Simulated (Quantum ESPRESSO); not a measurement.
# The (001) face of ScSi2 (slab Sc3Si4): surface electronic structure, part 7 of 7

Wanted: the bands by layer, the work function or ionisation potential, and valence spectra of the (001) face of ScSi2 (slab Sc3Si4).

Quantum ESPRESSO 7.5; DFT, PBE, plane waves, ultrasoft GBRV pseudopotentials, scalar-relativistic.

So far, work function, upper face (eV): step 5 (planar potential and vacuum level) 3.83; step 8 (before relaxation: planar potential) 3.82.

## Step 10: Before relaxation: bands

The bands are solved at chosen points on the fixed potential, and their plane-wave coefficients give each state's share by layer.

The input, bands.in:

```
&control
  calculation = 'bands'
  prefix = 'pes'
  outdir = './tmp'
  pseudo_dir = './pp'
  verbosity = 'high'
/
&system
  ibrav = 0
  nat = 7
  ntyp = 2
  ecutwfc = 40.0
  ecutrho = 200.0
  occupations = 'smearing'
  nbnd = 33
  smearing = 'fd'
  degauss = 0.00367
/
&electrons
  conv_thr = 7e-09
  mixing_beta = 0.3
  electron_maxstep = 120
  mixing_mode = 'local-TF'
  diago_full_acc = .true.
/
ATOMIC_SPECIES
Sc 44.9559 sc_pbe_v1.uspp.F.UPF
Si 28.0850 si_pbe_v1.uspp.F.UPF
CELL_PARAMETERS angstrom
 3.660000000 0.000000000 0.000000000
 -1.830000000 3.169652978 0.000000000
 0.000000000 0.000000000 21.740000000
ATOMIC_POSITIONS crystal
Sc 0.000000000 0.000000000 0.678012879
Si 0.333333333 0.666666667 0.589006440
Si 0.666666667 0.333333333 0.589006440
Sc 0.000000000 0.000000000 0.500000000
Si 0.333333333 0.666666667 0.410993560
Si 0.666666667 0.333333333 0.410993560
Sc 0.000000000 0.000000000 0.321987121
K_POINTS crystal
48
 0.33333333 0.33333333 0.00000000 1
 0.31666667 0.31666667 0.00000000 1
 0.30000000 0.30000000 0.00000000 1
 0.28333333 0.28333333 0.00000000 1
 0.26666667 0.26666667 0.00000000 1
 0.25000000 0.25000000 0.00000000 1
 ! [... 40 more points ...]
 0.36666667 0.26666667 0.00000000 1
 0.35000000 0.30000000 0.00000000 1
```

Started as:

```
$ OMP_NUM_THREADS=1 mpirun -n 8 pw.x -nk 8 -in bands.in > bands.out
```

What it wrote:

```text
[banner, memory and clock lines left out]
Program PWSCF v.7.5 starts

          URL

     Atomic positions and unit cell read from directory:
     ./tmp/pes.save/

     Message from routine setup:
     using ibrav=0 with symmetry is DISCOURAGED, use correct ibrav instead

     G-vector sticks info

     bravais-lattice index     =            0
     lattice parameter (alat)  =       6.9164  a.u.
     unit-cell volume          =    1701.9584 (a.u.)^3
     number of atoms/cell      =            7
     number of atomic types    =            2
     number of electrons       =        49.00
     number of Kohn-Sham states=           33
     kinetic-energy cutoff     =      40.0000  Ry
     charge density cutoff     =     200.0000  Ry
     Exchange-correlation= SLA  PW   PBE  PBE
                           (   1   4   3   4   0   0   0)

     celldm(1)=   6.916398  celldm(2)=   0.000000  celldm(3)=   0.000000
     celldm(4)=   0.000000  celldm(5)=   0.000000  celldm(6)=   0.000000

     crystal axes: (cart. coord. in units of alat)
               a(1) = (   1.000000   0.000000   0.000000 )
               a(2) = (  -0.500000   0.866025   0.000000 )
               a(3) = (   0.000000   0.000000   5.939891 )

     reciprocal axes: (cart. coord. in units 2 pi/alat)
               b(1) = (  1.000000  0.577350 -0.000000 )
               b(2) = (  0.000000  1.154701  0.000000 )
               b(3) = (  0.000000 -0.000000  0.168353 )

     PseudoPot. # 1 for Sc read from file:
     ./pp/sc_pbe_v1.uspp.F.UPF
     Pseudo is Ultrasoft + core correction, Zval = 11.0
     Generated by new atomic code, or converted to UPF format
     Using radial grid of  849 points,  6 beta functions with:
                l(1) =   0
                l(2) =   0
                l(3) =   1
                l(4) =   1
                l(5) =   2
                l(6) =   2
     Q(r) pseudized with  6 coefficients,  rinner =    1.200   1.200   1.200
                                                       1.200   1.200

     PseudoPot. # 2 for Si read from file:
     ./pp/si_pbe_v1.uspp.F.UPF
     Pseudo is Ultrasoft + core correction, Zval =  4.0
     Generated by new atomic code, or converted to UPF format
     Using radial grid of  899 points,  6 beta functions with:
                l(1) =   0
                l(2) =   0
                l(3) =   1
                l(4) =   1
                l(5) =   2
                l(6) =   2
     Q(r) pseudized with  8 coefficients,  rinner =    0.900   0.900   0.900
                                                       0.900   0.900

     atomic species   valence    mass     pseudopotential
     Sc               11.00    44.95590     Sc( 1.00)
     Si                4.00    28.08500     Si( 1.00)

     24 Sym. Ops., with inversion, found

                                    s                        frac. trans.

      isym =  1     identity

 cryst.   s( 1) = (     1          0          0      )
                  (     0          1          0      )
                  (     0          0          1      )

 cart.    s( 1) = (  1.0000000 -0.0000000  0.0000000 )
                  (  0.0000000  1.0000000  0.0000000 )
                  (  0.0000000  0.0000000  1.0000000 )

      isym =  2     180 deg rotation - cart. axis [0,0,1]

 cryst.   s( 2) = (    -1          0          0      )
                  (     0         -1          0      )
                  (     0          0          1      )

 cart.    s( 2) = ( -1.0000000  0.0000000  0.0000000 )
                  (  0.0000000 -1.0000000  0.0000000 )
                  (  0.0000000  0.0000000  1.0000000 )

      isym =  3     180 deg rotation - cart. axis [0,1,0]

 cryst.   s( 3) = (    -1          0          0      )
                  (     1          1          0      )
                  (     0          0         -1      )

 cart.    s( 3) = ( -1.0000000 -0.0000000  0.0000000 )
                  (  0.0000000  1.0000000  0.0000000 )
                  (  0.0000000  0.0000000 -1.0000000 )

      isym =  4     180 deg rotation - cart. axis [1,0,0]

 cryst.   s( 4) = (     1          0          0      )
                  (    -1         -1          0      )
                  (     0          0         -1      )

 cart.    s( 4) = (  1.0000000  0.0000000  0.0000000 )
                  (  0.0000000 -1.0000000  0.0000000 )
                  (  0.0000000  0.0000000 -1.0000000 )

      isym =  5      60 deg rotation - cryst. axis [0,0,1]

 cryst.   s( 5) = (     1          1          0      )
[...]
cart.    s( 5) = (  0.5000000 -0.8660254  0.0000000 )
[...]
isym =  6      60 deg rotation - cryst. axis [0,0,-1]

 cryst.   s( 6) = (     0         -1          0      )
[...]
cart.    s( 6) = (  0.5000000  0.8660254  0.0000000 )
[...]
isym =  7     120 deg rotation - cryst. axis [0,0,1]

 cryst.   s( 7) = (     0          1          0      )
[...]
cart.    s( 7) = ( -0.5000000 -0.8660254  0.0000000 )
[...]
isym =  8     120 deg rotation - cryst. axis [0,0,-1]

 cryst.   s( 8) = (    -1         -1          0      )
[...]
cart.    s( 8) = ( -0.5000000  0.8660254  0.0000000 )
[...]
isym =  9     180 deg rotation - cryst. axis [1,-1,0]

 cryst.   s( 9) = (     0         -1          0      )
[...]
cart.    s( 9) = (  0.5000000 -0.8660254  0.0000000 )
[...]
isym = 10     180 deg rotation - cryst. axis [2,1,0]

 cryst.   s(10) = (     1          1          0      )
[...]
cart.    s(10) = (  0.5000000  0.8660254  0.0000000 )
[...]
isym = 11     180 deg rotation - cryst. axis [0,1,0]

 cryst.   s(11) = (    -1         -1          0      )
[...]
cart.    s(11) = ( -0.5000000 -0.8660254  0.0000000 )
[...]
isym = 12     180 deg rotation - cryst. axis [1,1,0]

 cryst.   s(12) = (     0          1          0      )
[...]
cart.    s(12) = ( -0.5000000  0.8660254  0.0000000 )
[...]
isym = 13     inversion

 cryst.   s(13) = (    -1          0          0      )
[...]
cart.    s(13) = ( -1.0000000  0.0000000  0.0000000 )
[...]
isym = 14     inv. 180 deg rotation - cart. axis [0,0,1]

 cryst.   s(14) = (     1          0          0      )
[...]
cart.    s(14) = (  1.0000000 -0.0000000  0.0000000 )
[...]
isym = 15     inv. 180 deg rotation - cart. axis [0,1,0]

 cryst.   s(15) = (     1          0          0      )
[...]
7        Sc     tau(   7) = (  0.0000000  0.0000000  0.3219871  )

     number of k points=    48  Fermi-Dirac smearing, width (Ry)=  0.0037
                       cart. coord. in units 2pi/alat
        k(    1) = (   0.3333333   0.5773503   0.0000000), wk =   0.0416667
        k(    2) = (   0.3166667   0.5484828   0.0000000), wk =   0.0416667
        k(    3) = (   0.3000000   0.5196152   0.0000000), wk =   0.0416667
        k(    4) = (   0.2833333   0.4907477   0.0000000), wk =   0.0416667
        k(    5) = (   0.2666667   0.4618802   0.0000000), wk =   0.0416667
        k(    6) = (   0.2500000   0.4330127   0.0000000), wk =   0.0416667
        k(    7) = (   0.2333333   0.4041452   0.0000000), wk =   0.0416667
        k(    8) = (   0.2166667   0.3752777   0.0000000), wk =   0.0416667
        k(    9) = (   0.2000000   0.3464102   0.0000000), wk =   0.0416667
        k(   10) = (   0.1833333   0.3175426   0.0000000), wk =   0.0416667
        k(   11) = (   0.1666667   0.2886751   0.0000000), wk =   0.0416667
        k(   12) = (   0.1500000   0.2598076   0.0000000), wk =   0.0416667
        k(   13) = (   0.1333333   0.2309401   0.0000000), wk =   0.0416667
        k(   14) = (   0.1166667   0.2020726   0.0000000), wk =   0.0416667
        k(   15) = (   0.1000000   0.1732051   0.0000000), wk =   0.0416667
        k(   16) = (   0.0833333   0.1443376   0.0000000), wk =   0.0416667
[...]
cryst. coord.
[...]
k(   41) = (   0.4666667   0.0666667   0.0000000), wk =   0.0416667
        k(   42) = (   0.4500000   0.1000000   0.0000000), wk =   0.0416667
        k(   43) = (   0.4333333   0.1333333   0.0000000), wk =   0.0416667
        k(   44) = (   0.4166667   0.1666667   0.0000000), wk =   0.0416667
        k(   45) = (   0.4000000   0.2000000   0.0000000), wk =   0.0416667
        k(   46) = (   0.3833333   0.2333333   0.0000000), wk =   0.0416667
        k(   47) = (   0.3666667   0.2666667   0.0000000), wk =   0.0416667
        k(   48) = (   0.3500000   0.3000000   0.0000000), wk =   0.0416667

     Dense  grid:    81317 G-vectors     FFT dimensions: (  32,  32, 192)

     Smooth grid:    58017 G-vectors     FFT dimensions: (  27,  27, 180)

     Dynamical RAM for                 wfc:       3.66 MB

     Dynamical RAM for     wfc (w. buffer):       3.66 MB

     Dynamical RAM for           str. fact:       2.48 MB

     Dynamical RAM for           local pot:       0.00 MB

     Dynamical RAM for          nlocal pot:      13.98 MB

     Dynamical RAM for                qrad:       2.27 MB

     Dynamical RAM for          rho,v,vnew:       8.22 MB

     Dynamical RAM for           G-vectors:       5.10 MB

     Dynamical RAM for          h,s,v(r/c):       0.20 MB

     Dynamical RAM for          <psi|beta>:       0.06 MB

     Dynamical RAM for                 psi:       7.32 MB

     Dynamical RAM for                hpsi:       7.32 MB

     Dynamical RAM for                spsi:       7.32 MB

     Dynamical RAM for      wfcinit/wfcrot:       7.35 MB

     Dynamical RAM for           addusdens:      30.55 MB

     Check: negative core charge=   -0.000002

     The potential is recalculated from file :
     ./tmp/pes.save/charge-density

     negative rho (up, down):  7.962E-04 0.000E+00
     Starting wfcs are   55 randomized atomic wfcs

     Band Structure Calculation
     Davidson diagonalization with overlap

     Computing kpt #:     1  of     6 on this pool

     Computing kpt #:     2  of     6 on this pool
     c_bands:  1 eigenvalues not converged

     Computing kpt #:     3  of     6 on this pool

     Computing kpt #:     4  of     6 on this pool

     Computing kpt #:     5  of     6 on this pool

     Computing kpt #:     6  of     6 on this pool

     ethr =  1.43E-11,  avg # of iterations = 86.2

     End of band structure calculation

          k = 0.3333 0.5774 0.0000 (  7227 PWs)   bands (ev):

   -46.6894 -46.6894 -46.1138 -25.4161 -25.4156 -25.3106 -25.3106 -25.3105
   -25.3105 -24.8386 -24.8316 -24.8316  -6.3444  -6.3444  -6.2747  -6.2747
    -3.7161  -3.2435   0.0771   0.0771   0.8025   0.8025   3.6415   3.6415
     3.8268   3.8268   4.6061   4.9678   5.0020   5.1088   5.1088   5.7290
     5.9554

          k = 0.3167 0.5485 0.0000 (  7275 PWs)   bands (ev):

   -46.6895 -46.6895 -46.1138 -25.4162 -25.4157 -25.3154 -25.3154 -25.3052
   -25.3052 -24.8387 -24.8374 -24.8251  -6.5802  -6.5097  -6.1221  -6.0427
    -3.6762  -3.2155  -0.0680   0.2102   0.6413   0.9661   3.6113   3.6334
     3.7979   3.8428   4.5722   4.9560   4.9855   5.1210   5.1800   5.7513
     5.9302

          k = 0.3000 0.5196 0.0000 (  7283 PWs)   bands (ev):

   -46.6896 -46.6896 -46.1140 -25.4165 -25.4159 -25.3192 -25.3191 -25.2997
   -25.2997 -24.8420 -24.8391 -24.8185  -6.8513  -6.7650  -5.8793  -5.7897
    -3.5684  -3.1381  -0.2467   0.3563   0.4746   1.1417   3.5567   3.5867
     3.7341   3.8682   4.4630   4.9346   5.0001   5.1478   5.3069   5.8220
     5.8784

          k = 0.2833 0.4907 0.0000 (  7265 PWs)   bands (ev):

   -46.6898 -46.6898 -46.1142 -25.4170 -25.4164 -25.3216 -25.3216 -25.2942
   -25.2941 -24.8450 -24.8398 -24.8118  -7.1412  -7.0307  -5.6164  -5.5160
    -3.4093  -3.0205  -0.4522   0.3047   0.5155   1.3278   3.4337   3.5690
     3.6406   3.9034   4.3105   4.8492   5.0878   5.1865   5.4236   5.8237
     5.8323

          k = 0.2667 0.4619 0.0000 (  7299 PWs)   bands (ev):

[...]
5.7663

          k = 0.2500 0.4330 0.0000 (  7311 PWs)   bands (ev):

[...]
5.6988

          k = 0.2333 0.4041 0.0000 (  7301 PWs)   bands (ev):

[...]
5.6134

          k = 0.2167 0.3753 0.0000 (  7299 PWs)   bands (ev):

[...]
5.5061

          k = 0.2000 0.3464 0.0000 (  7275 PWs)   bands (ev):

[...]
5.4454

          k = 0.1833 0.3175 0.0000 (  7287 PWs)   bands (ev):

[...]
5.4878

          k = 0.1667 0.2887 0.0000 (  7287 PWs)   bands (ev):

[...]
5.5220

          k = 0.1500 0.2598 0.0000 (  7271 PWs)   bands (ev):

[...]
5.4199

          k = 0.1333 0.2309 0.0000 (  7255 PWs)   bands (ev):

[...]
5.2787

          k = 0.1167 0.2021 0.0000 (  7243 PWs)   bands (ev):

[...]
5.1564

          k = 0.1000 0.1732 0.0000 (  7217 PWs)   bands (ev):

[...]
5.0530

          k = 0.0833 0.1443 0.0000 (  7201 PWs)   bands (ev):

[...]
4.9966

[...]
k = 0.4667 0.3464 0.0000 (  7279 PWs)   bands (ev):

[...]
5.8731

          k = 0.4500 0.3753 0.0000 (  7281 PWs)   bands (ev):

[...]
5.8720

          k = 0.4333 0.4041 0.0000 (  7283 PWs)   bands (ev):

[...]
5.8751

          k = 0.4167 0.4330 0.0000 (  7283 PWs)   bands (ev):

[...]
5.8840

          k = 0.4000 0.4619 0.0000 (  7293 PWs)   bands (ev):

[...]
5.8986

          k = 0.3833 0.4907 0.0000 (  7279 PWs)   bands (ev):

[...]
5.9173

          k = 0.3667 0.5196 0.0000 (  7287 PWs)   bands (ev):

   -46.6895 -46.6895 -46.1139 -25.4164 -25.4159 -25.3206 -25.3206 -25.2987
   -25.2987 -24.8438 -24.8390 -24.8173  -6.7271  -6.6742  -6.0422  -5.9071
    -3.5309  -3.1150  -0.1501   0.2523   0.5150   1.0937   3.4092   3.7123
     3.7951   3.8199   4.5334   4.9260   5.0083   5.1378   5.2589   5.8212
     5.8234

          k = 0.3500 0.5485 0.0000 (  7267 PWs)   bands (ev):

   -46.6894 -46.6894 -46.1138 -25.4162 -25.4157 -25.3157 -25.3157 -25.3049
   -25.3049 -24.8387 -24.8378 -24.8248  -6.5462  -6.4852  -6.1615  -6.0707
    -3.6710  -3.2124  -0.0430   0.1842   0.6518   0.9547   3.5662   3.6758
     3.8195   3.8229   4.5816   4.9645   4.9850   5.1137   5.1718   5.7514
     5.9150

     XML data file, pseudopotentials, collected wavefunctions

                                        0.00s GPU  (     629 calls)
```

It took 42 s on 8 MPI ranks of Arm Neoverse V2, shared host.

A(k,E), total over k along the path and E. Zero: Fermi level.

Ten even steps from '_' (0.02 eV⁻¹) to '@' (6.54 eV⁻¹), each cell a mean:
```
++==--::..::++%%**==##%%%%%%##**##@@@@##****++++==----==++++
::----::==----==%%@@**::::::==%%%%##**==----------====--::::
##**==++====--::::==%%@@%%@@%%++**++--::::--++++++****######
++**##++++++==++----==++%%**++++::__....::--..__..::----++++
____..------==**%%@@##==::==++----::::==--..____..::__::..__
________::====++**++++##%%##**##++====::::::::::..__..______
________::--==::____............--++==..__________....______
______::....::::::______________..::::==--..______::________
__..::__::..____..::::::..::::::::::::----======++--::::____
--::..::..____________..::::..________..::::::::..____..::--
--==--______________..==**++..____________::::______..::----
++::::..__________..++**++****--____________::==++++++==--++
..::....::______::====..__..----++::____..::::::::::::::::..
____::..__::::::==::::______..::..--**++--..::::::....______
______....__::**::--__________--::::----++##==--..__________
________..::==..==--::......::--==..__..::..::::==..________
________..++::..--____......____::....::__________--________
______..==....++__________________==::____________..--______
____::--..__::::::..__________..::--::______________::--____
::----..____--____..::::::::::..____--________________::--::
::::______--..______________________..::________________::::
________..::__________________________::..__________________
```
Columns: k along the path (Å⁻¹) from 0 to 2.71; rows upwards: E (eV) from -7.7 to 1.40.

Peaks of A(k,E) at the labelled points: for each region the eleven nearest the zero at most, each over 6 % of that point's highest, and the highest may be left out; weight and spread sum the levels within three half widths or 0.3 eV, so near peaks share levels. Peaks of the spectral function, the first 40 of 69 rows:

| point | weight on | E (eV) | A (1/eV) | weight near the peak | rms spread of levels (eV) |
| --- | --- | --- | --- | --- | --- |
| K | total | -7.22 | 3.329 | 1 | 0 |
| K | total | -6.74 | 3.323 | 1 | 0 |
| K | total | -3.42 | 6.496 | 2 | 0 |
| K | total | -2.7 | 6.515 | 2 | 0 |
| K | total | 0.16 | 7.955 | 4 | 0.093 |
| K | total | 0.32 | 8.013 | 4 | 0.093 |
| K | total | 1.1 | 4.047 | 1 | 0 |
| K | top | -7.22 | 1.26 | 0.377 | 0 |
| K | top | -6.74 | 1.364 | 0.412 | 0 |
| K | top | -3.42 | 1.649 | 0.505 | 0 |
| K | top | -2.7 | 1.984 | 0.61 | 0 |
| K | top | 0.16 | 3.676 | 1.885 | 0.093 |
| K | top | 0.32 | 3.812 | 1.885 | 0.093 |
| K | top | 1.1 | 1.315 | 0.313 | 0 |
| K | middle | -7.22 | 0.212 | 0.064 | 0 |
| K | middle | -3.42 | 2.127 | 0.662 | 0 |
| K | middle | -2.7 | 1.263 | 0.383 | 0 |
| K | middle | 0.14 | 0.503 | 0.179 | 0.077 |
| K | middle | 1.1 | 0.922 | 0.241 | 0 |
| Γ | total | -6.76 | 3.204 | 1 | 0 |
| Γ | total | -5.24 | 3.234 | 1 | 0 |
| Γ | total | -3.28 | 6.788 | 2 | 0 |
| Γ | total | -2.86 | 6.869 | 2 | 0 |
| Γ | total | -2.32 | 3.549 | 1 | 0 |
| Γ | total | -0.88 | 8.455 | 3 | 0.044 |
| Γ | total | -0.06 | 9.852 | 3 | 0.016 |
| Γ | total | 0.5 | 7.913 | 3 | 0.07 |
| Γ | total | 1.24 | 9.552 | 3 | 0.016 |
| Γ | top | -6.76 | 0.838 | 0.26 | 0 |
| Γ | top | -5.24 | 1.145 | 0.354 | 0 |
| Γ | top | -3.28 | 2.442 | 0.713 | 0 |
| Γ | top | -2.86 | 2.837 | 0.834 | 0 |
| Γ | top | -2.32 | 1.32 | 0.369 | 0 |
| Γ | top | -0.88 | 2.889 | 1.046 | 0.046 |
| Γ | top | -0.06 | 4.316 | 1.326 | 0.016 |
| Γ | top | 0.38 | 2.447 | 1.073 | 0.074 |
| Γ | top | 0.5 | 2.616 | 1.073 | 0.074 |
| Γ | top | 1.24 | 3.816 | 1.197 | 0.015 |
| Γ | middle | -6.76 | 1.045 | 0.328 | 0 |
| Γ | middle | -5.24 | 0.329 | 0.101 | 0 |

Levels are drawn here with a half width of 0.1 eV, so heights of A(k,E) don't compare between steps with other widths.

## Step 11: Results

| Item | Value |
| --- | --- |
| work function | 3.83 eV |
| states held at the top | -0.23 eV at Γ (45 % on each face); 0.37 eV at K (48 % on each face); 0.43 eV at M (50 % on each face); 0.45 eV at M (50 % on each face) |
| Sc 3d centre of the filled part above −10 eV, from the plotted curve, layer 1 | -1.86 eV |
| Sc 3d centre of the filled part above −10 eV, from the plotted curve, layer 3 | -2.66 eV |

What this shows: The Fermi level of the (001) face of ScSi2 (slab Sc3Si4) lies 3.83 eV below the vacuum. 9 levels of weight over 0.3 between −3.0 and 1.6 eV at the labelled points keep to the outer layers (over 36 % in the top region, under 6 % in the middle), as surface states do (in so thin a slab a quantum-well level with a node in the middle can look the same); of these the nearest to the zero is at -0.23 eV (Γ). At 21.2 eV the valence spectrum has its highest listed peaks within 10.8 eV at 0.6 eV (Sc 3d), 1.8 eV (Sc 3d) and 3.4 eV (Sc 3d). At 1486.7 eV the valence spectrum has its highest listed peaks within 13 eV at 0.6 eV (mixed, Si 3s leading), 4.9 eV (Si 3p), 5.8 eV (mixed, Si 3p leading), 9.1 eV (Si 3s) and 11.1 eV (Si 3s), and the deeper Sc 3p line at 28.8 eV is higher still (without the spin–orbit splitting that a measurement shows). The shell named is the one with most of the intensity, cross sections included, not always the one with most states there. In the main run, from 1486.7 eV towards hard X-rays the Si 3s share grows by 20 points, as its cross section falls more slowly with photon energy than those of the shells it gains on. Small or evenly spaced maxima in the DOS and spectra can be ripples of the k-mesh or the slab's few quantum-well levels. The slab's own atoms span 7.5 Å, so bulk bands appear as a few quantum-well levels, and states of the two faces can mix.

[Logs are printed without paths, hosts, clocks, repeated set-up lines and the standing remarks that a program may print on its own settings, such as how far it seeks lower states.]

[Hosts, paths, dates, database ids (printed as entryN), source tags and the programs' standing remarks are cut or masked in the printed files.]

[Maps of the electrostatic potential energy from the unnamed code leave out the sawtooth potential of an applied field or a dipole correction, so their vacuum need not be flat; work functions include it.]
